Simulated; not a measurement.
# SiC (F-43m):H_C, thermodynamic levels from a 54-atom cell

Aim: at which Fermi levels does H_C in SiC (F-43m) change its charge? The model is a cell of 54 host atoms with 1 C taken out and 1 H put in.

Calculated with an electronic-structure code; place-levels on r2SCAN runs: charge-transition levels and formation energies with image-charge correction and potential alignment at the atomic sites.

**What experiment says.**

“Insight into the structural, elastic and electronic properties of a new orthorhombic 6O-SiC polytype” (2020, pmc:7200658) quotes from earlier work for SiC, cubic 3C zincblende (literature value): band gap (indirect gap) 2.4 eV [literature value; measurement temperature and method not stated].

### Step 1. The starting structure

The cell holds 54 atoms: 27 Si, 26 C and 1 H. Cell: a = 9.242 Å, b = 9.242 Å, c = 9.242 Å, α = 60.0°, β = 60.0°, γ = 60.0°. It derives from SiC (space group F-43m). Nearest the centre at fractional (0.417, 0.417, 0.417): H28 at 0.00 Å, Si45 at 1.89 Å, Si33 at 1.89 Å, Si29 at 1.89 Å, Si27 at 1.89 Å, C34 at 3.08 Å, C30 at 3.08 Å, C46 at 3.08 Å.

The host's dielectric constants go in as inputs: 7.01 for the electrons alone, 10.34 with the ions, computed on the host (DFPT, PBEsol, on the LDA cell), and a cell off the functional's own equilibrium shifts the ionic part.

The cell's shortest repeat is 9.2 Å.

### Step 2. The runs of each charge state

Levels follow from differences of total energies between charge states, each relaxed by itself.

Each atom starts 0.05 Å or so off its site in a random direction: a symmetric start keeps its symmetry, and would miss off-centre moves and Jahn–Teller distortions. Forces are taken on a 2×2×2 shifted mesh. The cell holds 1 electron more than the neutral one, with a uniform background that keeps it neutral on the whole.

The sampling was tested on the host first: at the k-points planned (1x1x1 shifted 0.25 0.25 0.25) its energy lies 0.119 eV an atom from the dense-mesh value, so the final energies take a denser sampling.

One of the inputs; charge, spin and start change from state to state.

qm1.relax/input.yaml reads:

```yaml
crystal:
  lattice:
    - [0.0, 6.53484224, 6.53484224]
    - [6.53484224, 0.0, 6.53484224]
    - [6.53484224, 6.53484224, 0.0]
  atoms:
    - { symbol: Si, position: [0.0, 0.0, 0.0] }
    - { symbol: C, position: [0.08333333, 0.08333333, 0.08333333] }
[... 7 atom lines left out ...]
    - { symbol: C, position: [0.08333333, 0.41666667, 0.41666667] }
[... 1 atom line left out ...]
    - { symbol: C, position: [0.08333333, 0.41666667, 0.75] }
[... 3 atom lines left out ...]
    - { symbol: C, position: [0.08333333, 0.75, 0.41666667] }
[... 5 atom lines left out ...]
    - { symbol: C, position: [0.41666667, 0.08333333, 0.41666667] }
[... 1 atom line left out ...]
    - { symbol: C, position: [0.41666667, 0.08333333, 0.75] }
[... 1 atom line left out ...]
    - { symbol: C, position: [0.41666667, 0.41666667, 0.08333333] }
    - { symbol: Si, position: [0.33333333, 0.33333333, 0.33333333] }
    - { symbol: H, position: [0.41666667, 0.41666667, 0.41666667] }
    - { symbol: Si, position: [0.33333333, 0.33333333, 0.66666667] }
    - { symbol: C, position: [0.41666667, 0.41666667, 0.75] }
[... 1 atom line left out ...]
    - { symbol: C, position: [0.41666667, 0.75, 0.08333333] }
    - { symbol: Si, position: [0.33333333, 0.66666667, 0.33333333] }
    - { symbol: C, position: [0.41666667, 0.75, 0.41666667] }
    - { symbol: Si, position: [0.33333333, 0.66666667, 0.66666667] }
[... 4 atom lines left out ...]
    - { symbol: C, position: [0.75, 0.08333333, 0.41666667] }
[... 3 atom lines left out ...]
    - { symbol: C, position: [0.75, 0.41666667, 0.08333333] }
    - { symbol: Si, position: [0.66666667, 0.33333333, 0.33333333] }
    - { symbol: C, position: [0.75, 0.41666667, 0.41666667] }
    - { symbol: Si, position: [0.66666667, 0.33333333, 0.66666667] }
[... 3 atom lines left out ...]
    - { symbol: Si, position: [0.66666667, 0.66666667, 0.33333333] }
[... 2 atom lines left out ...]
    - { symbol: C, position: [0.75, 0.75, 0.75] }
  host:
    repeats: [3, 3, 3]
    atoms:
      - { symbol: Si, position: [0.0, 0.0, 0.0] }
      - { symbol: C, position: [0.25, 0.25, 0.25] }
total_charge: -1
basis:
  ecutwfc: 500
  xc_grid: 2
hamiltonian:
  xc: r2scan
kpoints:
  mp_grid: { grid: [2, 2, 2], shift: [0.5, 0.5, 0.5] }
scf:
  occupations: { method: fixed }
  max_iter: 80
output:
  forces: true
  charged_corrections:
    epsilon: 7.01
    static_epsilon: 10.34
    defect_position: [0.416667, 0.416667, 0.416667]
relax:
  f_tol: 0.02
  max_steps: 80
  random_displacement: { amplitude: 0.05, seed: 8309 }
checkpoint:
  write: "../qm1.relax.run"
  compress: false
  write_wavefunctions: true
  write_every: 100000
```

Started as:

```console
> dft run input.yaml --threads 4 --pin off --max-ram 7536MiB --backend cpu --events-out ev --progress --plain --runs-dir out
```

The run of this state that the levels use, under r2SCAN:

qm1.point/input.yaml reads:

```yaml
crystal:
  checkpoint: "../qm1.relax.run"
  host: checkpoint
total_charge: -1
basis:
  ecutwfc: 500
  xc_grid: 2
hamiltonian:
  xc: r2scan
kpoints:
  mp_grid: { grid: [2, 2, 2], shift: [0.5, 0.5, 0.5] }
scf:
  occupations: { method: fixed }
  max_iter: 80
output:
  forces: true
  eigenvalues: true
  charged_corrections:
    epsilon: 7.01
    static_epsilon: 10.34
    defect_position: [0.416667, 0.416667, 0.416667]
  eigenstates: { localisation: true }
  populations: true
  band_densities: [{ bands: [v1, v1] }, { bands: [c1, c1] }]
  write_density: true
  write_potential: true
  volumetric_format: npy
  elf: true
checkpoint:
  read: "../qm1.relax.run"
  write: "../qm1.point.run"
  compress: false
  write_wavefunctions: false
  write_every: 100000
```

Relaxations under r2SCAN at a 2×2×2 shifted mesh; times on 4 threads of Arm Neoverse V1, shared host:

```csv
charge,moment (μB),occupations,outcome,steps,largest displacement against the far atoms (Å),time
−1,0,fixed,converged,16,0.97,5.1 min
0,1,fixed,converged,13,0.99,12 min
+1,0,fixed,converged,13,1.03,4.1 min
+2,1,fixed,timeout,16,-,13 min
+3,0,fixed,converged,11,0.28,3.4 min
+4,1,fixed,converged,15,0.28,13 min
−1,2,fixed,converged,14,1.07,12 min
```

Single points under r2SCAN at a 2×2×2 shifted mesh; times on 4 threads of Arm Neoverse V1, shared host:

```csv
charge,moment (μB),occupations,outcome,time
−1,0,fixed,converged,25 s
0,1,fixed,converged,52 s
+1,0,fixed,converged,25 s
+3,0,fixed,converged,22 s
+4,1,fixed,converged,51 s
−1,2,fixed,converged,52 s
```

Distances (Å) from H28 to the nearest atoms after relaxation with r2SCAN:

| charge | moment (μB) | 1. | 2. | 3. | 4. | 5. | 6. |
| --- | --- | --- | --- | --- | --- | --- | --- |
| −1 | 0 | Si 1.60 | Si 1.61 | Si 2.48 | Si 2.48 | C 2.53 | C 2.53 |
| −1 | 2 | Si 1.55 | Si 1.58 | C 2.46 | C 2.47 | C 2.49 | C 2.49 |
| 0 | 1 | Si 1.62 | Si 1.62 | C 2.53 | C 2.53 | C 2.53 | C 2.53 |
| +1 | 0 | Si 1.63 | Si 1.64 | C 2.49 | C 2.50 | C 2.50 | C 2.50 |
| +3 | 0 | Si 1.81 | Si 2.25 | Si 2.26 | Si 2.26 | C 2.88 | C 2.88 |
| +4 | 1 | Si 1.79 | Si 2.26 | Si 2.26 | Si 2.26 | C 2.87 | C 2.87 |

### Step 3. place-levels, r2SCAN

A charged cell interacts with its images and the background, and its potential has another zero than the host's. place-levels removes the first by a point-charge model, screened by the static dielectric constant since the ions have relaxed around the charge, and the second by comparing potentials at atoms far from the defect.

The host is a run of the defect-free crystal in the same cutoffs, grids and k-points, so that basis and sampling errors cancel in part in the differences. The host is run in a cell of 2 atoms on a matching mesh. Its band edges are searched through the zone by a band path, so the gap is smaller than, or equal to, that on the mesh. Chemical potentials are energies per atom of C (diamond) and H (H2 molecule), run with the same functional and cutoff. Carbon is taken as diamond, which semilocal functionals can put about 0.1 eV an atom over graphite.

levels.point.yaml reads:

```yaml
host:
  run: host.point.run
states: [qm1.point.run, q0_M1.point.run, qp1.point.run, qp3.point.run, qp4_M1.point.run, qm1_M2.point.run]
geometry_from:
  qm1.point.run: qm1.relax.run
  q0_M1.point.run: q0_M1.relax.run
  qp1.point.run: qp1.relax.run
  qp3.point.run: qp3.relax.run
  qp4_M1.point.run: qp4_M1.relax.run
  qm1_M2.point.run: qm1_M2.relax.run
  host.point.run: host.relax.run
chemical_potentials:
  C:
    energy: -251.555749
    dataset: <sha256 of the dataset>
  H:
    energy: -15.945667
    dataset: "<sha256 of the dataset>"
epsilon: 7.01
static_epsilon: 10.34
vertical:
  - { from: qm1.point.run, to: qm1.point_neutral.run }
  - { from: qp1.point.run, to: qp1.point_neutral.run }
  - { from: qp3.point.run, to: qp3.point_neutral.run }
  - { from: qp4_M1.point.run, to: qp4_M1.point_neutral.run }
  - { from: qm1_M2.point.run, to: qm1_M2.point_neutral.run }
```

Started as:

```console
> dft place-levels levels.point.yaml -- --threads 4 --pin off --max-ram 7536MiB
```

Numbers of over 12 decimals in the logs are rounded to 6 here.

Output:

```text
[... repeated set-up lines and file paths are left out, and long positions are rounded to six places ...]
(+4/+3) 0.025 eV beneath the valence edge (-1.343 eV without the band-filling correction), in the valence band
(+3/+1) 0.429 eV above the valence edge, 1.283 eV under the conduction edge
(+1/0) 1.621 eV above the valence edge, 0.091 eV under the conduction edge
(0/-1) 1.972 eV above the valence edge (+2.325 eV without the band-filling correction), in the conduction band
formation energy of charge +4: +2.634 eV with the Fermi level at the valence edge
formation energy of charge +3: +2.609 eV with the Fermi level at the valence edge
formation energy of charge +1: +3.467 eV with the Fermi level at the valence edge
formation energy of charge 0: +5.088 eV with the Fermi level at the valence edge
formation energy of charge -1: +7.060 eV with the Fermi level at the valence edge
vertical -1 to 0: no energy, since no alignment is typed
  the change from vertical[0].from (qm1.point.run) to vertical[0].to (qm1.point_neutral.run): by its potential at epsilon 7.01 it stands at 0.414 0.397 0.395, with an rms radius of about 2.0 Å (1.5 1.0 1.0 Å across the planes of the cell's vectors); [...]
vertical +1 to 0: no energy, since no alignment is typed
  the change from vertical[1].from (qp1.point.run) to vertical[1].to (qp1.point_neutral.run): by its potential at epsilon 7.01 it stands at 0.427 0.427 0.375, with an rms radius of about 2.7 Å (1.8 1.8 1.0 Å across the planes of the cell's vectors); [...]
vertical +3 to 0: no energy, since no alignment is typed
  the change from vertical[2].from (qp3.point.run) to vertical[2].to (qp3.point_neutral.run): by its potential at epsilon 7.01 it stands at 0.388 0.386 0.386, with an rms radius of about 3.0 Å (1.8 1.8 1.7 Å across the planes of the cell's vectors); [...]
vertical +4 to 0: no energy, since no alignment is typed
  the change from vertical[3].from (qp4_M1.point.run) to vertical[3].to (qp4_M1.point_neutral.run): by its potential at epsilon 7.01 it stands at 0.387 0.388 0.385, with an rms radius of about 3.6 Å (2.1 2.1 2.0 Å across the planes of the cell's vectors); [...]
vertical -1 to 0: no energy, since no alignment is typed
  the change from vertical[4].from (qm1_M2.point.run) to vertical[4].to (qm1_M2.point_neutral.run): by its potential at epsilon 7.01 it stands at 0.419 0.418 0.390, with an rms radius of about 2.3 Å (1.5 1.5 0.7 Å across the planes of the cell's vectors); [...]
  edges by r2scan, gap 1.712 eV; the host is sampled to repeats of 18.48 Å
  the defect's cells are sampled to repeats of 18.48 Å, like sampling
  charge +4: -23863.9546 eV with its correction of +2.269 eV, at epsilon 10.34, aligned at sites: -0.4097 eV, mean over 19 atomic sites at or beyond 4.62 Å from the defect at [0.4167, 0.4167, 0.4167], with +0.000000 for the charge's moments and without [...]
  charge +3: -23855.9233 eV with its correction of +1.334 eV, at epsilon 10.34, aligned at sites: -0.2882 eV, mean over 19 atomic sites at or beyond 4.62 Å from the defect at [0.4167, 0.4167, 0.4167], with +0.000000 for the charge's moments and without [...]
  charge +1: -23836.3158 eV with its correction of +0.056 eV, at epsilon 10.34, aligned at sites: -0.1884 eV, mean over 19 atomic sites at or beyond 4.62 Å from the defect at [0.4167, 0.4167, 0.4167], with -0.000000 for the charge's moments and without [...]
  charge 0: +0.000 eV for its dipole among its images, +0.000 omitted
  charge -1: -23813.6201 eV with its correction of +0.347 eV, at epsilon 10.34, aligned at sites: -0.1027 eV, mean over 19 atomic sites at or beyond 4.62 Å from the defect at [0.4167, 0.4167, 0.4167], with +0.000000 for the charge's moments and without [...]
  charge -1: states[5] (qm1_M2.point.run) stands 0.131 eV higher, with a moment of 2.00 μB against 0.00
  of states[4] (qp4_M1.point.run): it parts from the run at its places by a charge that spreads by about 2.1 Å along one vector (1.3 Å or more is wide), by its potential at epsilon 7.01, taken for that of held ions (one typed too small widens it), where the [...]
  of states[3] (qp3.point.run): it parts from the run at its places by a charge that spreads by about 1.8 Å along one vector (1.3 Å or more is wide), by its potential at epsilon 7.01, taken for that of held ions (one typed too small widens it), where the cell [...]
  of states[2] (qp1.point.run): it parts from the run at its places by a charge that spreads by about 1.8 Å along one vector (1.3 Å or more is wide), by its potential at epsilon 7.01, taken for that of held ions (one typed too small widens it), where the cell [...]
  of states[1] (q0_M1.point.run): stability_check_not_made
  of states[0] (qm1.point.run): it parts from the run at its places by a charge that spreads by about 1.5 Å along one vector (1.3 Å or more is wide), by its potential at epsilon 7.01, taken for that of held ions (one typed too small widens it), where the cell [...]
  of states[5] (qm1_M2.point.run): it parts from the run at its places by a charge that spreads by about 1.5 Å along one vector (1.3 Å or more is wide), by its potential at epsilon 7.01, taken for that of held ions (one typed too small widens it), where the [...]
  of vertical[0].from (qm1.point.run): it parts from the run at its places by a charge that spreads by about 1.5 Å along one vector (1.3 Å or more is wide), by its potential at epsilon 7.01, taken for that of held ions (one typed too small widens it), where [...]
  of vertical[0].to (qm1.point_neutral.run): stability_check_not_made
  of vertical[1].from (qp1.point.run): it parts from the run at its places by a charge that spreads by about 1.8 Å along one vector (1.3 Å or more is wide), by its potential at epsilon 7.01, taken for that of held ions (one typed too small widens it), where [...]
  of vertical[1].to (qp1.point_neutral.run): band_overlap_at_count; stability_check_not_made
  of vertical[2].from (qp3.point.run): it parts from the run at its places by a charge that spreads by about 1.8 Å along one vector (1.3 Å or more is wide), by its potential at epsilon 7.01, taken for that of held ions (one typed too small widens it), where [...]
  of vertical[2].to (qp3.point_neutral.run): stability_check_not_made
  of vertical[3].from (qp4_M1.point.run): band_overlap_at_count; stability_check_not_made; of the run under geometry_from: band_overlap_at_count; [...]
  of vertical[3].to (qp4_M1.point_neutral.run): stability_check_not_made
  of vertical[4].from (qm1_M2.point.run): its moments are held at its close (magnetization.spin_locking), by a field of 0.020 eV a Bohr magneton, and its energy and levels are of the state that this holds: a run that lets them go can end lower; [...]
  of vertical[4].to (qm1_M2.point_neutral.run): stability_check_not_made
```

It took 0.71 s on 4 threads of Arm Neoverse V1, shared host.

Under r2SCAN the gap is 1.71 eV, (+4/+3) -0.02 (outside the gap) (with band filling), (+3/+1) 0.43, (+1/0) 1.62, (0/−1) 1.97 (outside the gap) (with band filling) eV.

Levels between the charges placed, in eV above the valence top:

|  | gap (eV) | (+4/+3) | (+3/+1) | (+1/0) | (0/−1) |
| --- | --- | --- | --- | --- | --- |
| r2SCAN | 1.71 | -0.02 | 0.43 | 1.62 | 1.97 |

Corrections by state:

| charge | moment (μB) | image terms and alignment (eV) | band filling (eV) | ε used | over the lowest of its charge, as the program ranks them, band filling apart (eV) |
| --- | --- | --- | --- | --- | --- |
| +4 | 1.0 | 2.269 | -1.319 | 10.34 | 0.000 |
| +3 | 0.0 | 1.334 | - | 10.34 | 0.000 |
| +1 | 0.0 | 0.056 | - | 10.34 | 0.000 |
| 0 | 1.0 | 0.000 | - | - | 0.000 |
| −1 | 0.0 | 0.347 | -0.353 | 10.34 | 0.000 |
| −1 | 2.0 | 0.346 | - | 10.34 | 0.131 |

The charged structures listed were also run neutral, and place-levels reads from each pair, by the potential or the spins, how wide the charge is by which they differ; that can be the carrier of either run.

```csv
charge,rms radius (Å),spread where it is widest against the cell (Å),wide from (Å),reading
+4,3.6,2.08,1.31,wide
+3,3.0,1.78,1.31,wide
+1,2.7,1.80,1.31,wide
−1,2.0,1.50,1.31,wide
```

The neutral runs of these pairs need not share the spin of the lowest neutral state, and very wide values only mean spread over the cell.

From the program's caveats on the states, each cut to its opening words:

- charge +4 (1 μB): it parts from the run at its places by a charge that spreads by about 2.1 Å along one vector (1.3 Å or more is wide), by its potential at epsilon 7.01, taken [...]
- charge +4 (1 μB): a band-filling correction moves a carrier to the host's band edge, which changes its energy by -1.319 eV
- charge +4 (1 μB): its alignment with the host at atomic sites is doubtful: the mean over the far sites moves by -0.2825 eV from their farther parts to their nearer, more than [...]
- charge +4 (1 μB), −1 (2 μB): filled levels lie above empty ones at the fixed electron count
- charge +4 (1 μB), 0 (1 μB), −1 (2 μB): flagged: stability check not made
- charge +3, +1: it parts from the run at its places by a charge that spreads by about 1.8 Å along one vector (1.3 Å or more is wide), by its potential at epsilon 7.01, taken [...]
- charge +3: its alignment with the host at atomic sites is doubtful: the mean over the far sites moves by -0.3889 eV from their farther parts to their nearer, more than [...]
- charge +1: its alignment with the host at atomic sites is doubtful: the mean over the far sites moves by -0.1279 eV from their farther parts to their nearer, more than [...]
- charge −1, −1 (2 μB): it parts from the run at its places by a charge that spreads by about 1.5 Å along one vector (1.3 Å or more is wide), by its potential at epsilon 7.01, taken [...]
- charge −1: a band-filling correction moves a carrier to the host's band edge, which changes its energy by -0.353 eV
- charge −1: its alignment with the host at atomic sites is doubtful: the mean over the far sites moves by +0.0799 eV from their farther parts to their nearer, more than [...]
- charge −1 (2 μB): its alignment with the host at atomic sites is doubtful: the mean over the far sites moves by +0.0923 eV from their farther parts to their nearer, more than [...]
- charge −1 (2 μB): its moments are held at its close (magnetization.spin_locking), by a field of 0.020 eV a Bohr magneton, and its energy and levels are of the state that this [...]

The host's formation energy from the elements is -0.356 eV per atom; it sets how far the chemical potentials can move.

Limit set by the element alone; other compounds of these elements are not counted. Chemical potentials from the elements' reference states: C 0.00 eV, Si -0.71 eV, H 0.00 eV. Formation energies (C-rich), with the Fermi level at the valence top and at the conduction bottom (gap 1.71 eV):

| charge | at valence top (eV) | at conduction bottom (eV) | correction included (eV) |
| --- | --- | --- | --- |
| +4 | 2.63 | 9.48 | 0.95 |
| +3 | 2.61 | 7.75 | 1.33 |
| +1 | 3.47 | 5.18 | 0.06 |
| 0 | 5.09 | 5.09 | 0.00 |
| −1 | 7.06 | 5.35 | -0.01 |

(Fermi level (eV), lowest formation energy (eV)): (0.00, 2.61), (0.16, 3.08), (0.31, 3.54), (0.47, 3.93), (0.62, 4.09), (0.78, 4.24), (0.93, 4.40), (1.09, 4.56), (1.25, 4.71), (1.40, 4.87), (1.56, 5.02), (1.71, 5.09)

(Part 1 of 2 ends here.)

[Logs are printed without paths, hosts, clocks, repeated set-up lines and the standing remarks that a program may print on its own settings, such as how far it seeks lower states.]

[Hosts, paths, dates, database ids (printed as entryN), source tags and the programs' standing remarks are cut or masked in the printed files.]

[Where a table of states has a column of steps, it counts the stored structures, which are thinned; the runs took as many ionic steps or more.]

[A defect's name tells the site on which it was built; relaxed atoms can leave that site.]

[For some hosts the program warned that the k-mesh of the response run may be too coarse for force constants and the static dielectric constant; such warnings are not shown here.]
